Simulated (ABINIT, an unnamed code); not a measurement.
An input for ABINIT 10.8.3 (CdCl2 (P-4m2)):

```
acell 3*1.0 Angstrom
rprim 
  4.077075690000 0.000000000000 0.000000000000
  0.000000000000 4.077075690000 0.000000000000
  0.000000000000 0.000000000000 5.346555530000
ntypat 2
znucl 48 17
natom 3
typat 1 2 2
xred 
  0.500000000000 0.500000000000 0.500000000000
  0.000000000000 0.500000000000 0.231148640000
  0.500000000000 0.000000000000 0.768851360000
pp_dirpath "pseudos"
pseudos "Cd.upf, Cl.upf"
ecut 47
ngkpt 6 6 4
nshiftk 1
shiftk 0 0 0
kptopt 1
chksymbreak 0
nband 22
occopt 1
tolvrs 1e-10
nstep 60
prtwf 0
optforces 0
optstress 0
indata_prefix "in"
outdata_prefix "out"
tmpdata_prefix "tmp"
```

```sh
OMP_NUM_THREADS=1 mpirun -n 4 abinit run.abi > log
```

How long will it take on 4 MPI ranks of Intel Xeon Platinum 8488C (Sapphire Rapids), shared host, and how much memory?

It took 73 s; on shared hardware allow 36 s to 2.4 min. Peak host memory was 0.49 GiB.

[Paths, hosts, dates, memory and timing lines, banners, echoed tables and standing remarks are left out of the program output.]

[Logs are printed without paths, hosts, clocks, repeated set-up lines and the standing remarks that a program may print on its own settings, such as how far it seeks lower states.]

[Runs of the session that timed out or met a known fault of the program may be left out.]

[Hosts, paths, dates, database ids (printed as entryN), source tags and the programs' standing remarks are cut or masked in the printed files.]

[G0W0 gaps are taken among the corrected bands and points alone; a level outside them can change the order at an edge.]

[Where the unnamed code stands beside ABINIT at settings called matched, ABINIT's density can come from a denser mesh and the files from another edition; pairs whose starting gaps differed by over 0.03 eV were left out, so agreement reads better than it is.]
